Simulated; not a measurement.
# InAs (F-43m): in-plane stress against strain, fitted and tested on a withheld row

The database entry behind the starting cell differs from later determinations by our own check (about 0.4 % short), so it need not match the best structure at ambient conditions.

System: InAs (F-43m), 1 As and 1 In in the cell. From the study “InAs (F-43m) under biaxial strain in the (001) plane”.

Method: DFT r2SCAN, scalar-relativistic, plane waves, PAW; PAW set soft_1. Settings shared by all rows: cutoff 500 eV, Gaussian occupations, smearing width 0.01 eV. The PAW files were made for PBE; the program adapts parts of them to the functional of the run, but their partial waves stay those of PBE, an approximation that was not tested in this session. Only the zone centre was solved, so an instability at another wavevector cannot show here. The k mesh is shifted off Γ, so the gap on the mesh misses a band edge that lies there. The shift also lowers the symmetry that the program can use, which splits degenerate modes slightly; labels are left out.

Stress is positive in compression; energies are extrapolated to zero smearing, and E0 is that at rest; the edges not held and the atoms are relaxed in each cell; all runs use 12×12×12 k points and Gaussian smearing of 0.01 eV.

Results; the value marked ? is withheld:

```csv
strain (%),in-plane stress (GPa)
-4,3.591
-3,2.606
-2,1.681
-1,0.814
0,?
1,-0.761
2,-1.472
3,-2.136
4,-2.755
```

**Question.** What in-plane stress should the row at strain = 0 % hold? Fit a suitable law to the other rows.

**Law.** Hooke's law makes the stress proportional to the strain at first, and higher-order elasticity bends the line, so a cubic is fitted; stress is positive in compression. In symbols, σ = c0 + c1 x + c2 x² + c3 x³, x in %, with in-plane stress in GPa.

**Fit.** Least squares on 8 rows gives c0 = 2.1512e-4, c1 = -0.78669, c2 = 0.026105 and c3 = -4.0909e-4.

```csv
strain (%),computed,fit,computed − fit
-4,3.591,3.5908,0.0002
-3,2.606,2.6063,-0.0003
-2,1.681,1.6813,-0.0003
-1,0.814,0.8134,0.0006
1,-0.761,-0.7608,-0.0002
2,-1.472,-1.4720,0.0000
3,-2.136,-2.1360,0.0000
4,-2.755,-2.7550,0.0000
```

The slope at zero strain gives a biaxial modulus of −100 c1 = 78.7 GPa in the (001) plane.

**Prediction.** At strain = 0 % the law predicts 0.0002 GPa. The computed value is 0.002 GPa, 0.0018 above the prediction. The row lies between fitted rows, so this is an interpolation. The miss is 6.7 times the rms residual of the fit, 0.0003.

Wall times in the study that this comes from, which may hold more runs than are used here (r2SCAN, InAs, 2 atoms, cutoff 500 eV), all on 4 threads of Arm Neoverse V2, shared host:

| run | k-mesh | runs | wall time |
| --- | --- | --- | --- |
| cell relaxation | 10×10×10 | 1 | 15 s |
| cell relaxation | 12×12×12 | 9 | 23 s to 2 min each |
| DFPT phonons | 12×12×12 | 9 | 2 to 6.8 min each |

[Logs are printed without paths, hosts, clocks, repeated set-up lines and the standing remarks that a program may print on its own settings, such as how far it seeks lower states.]

[Hosts, paths, dates, database ids (printed as entryN), source tags and the programs' standing remarks are cut or masked in the printed files.]
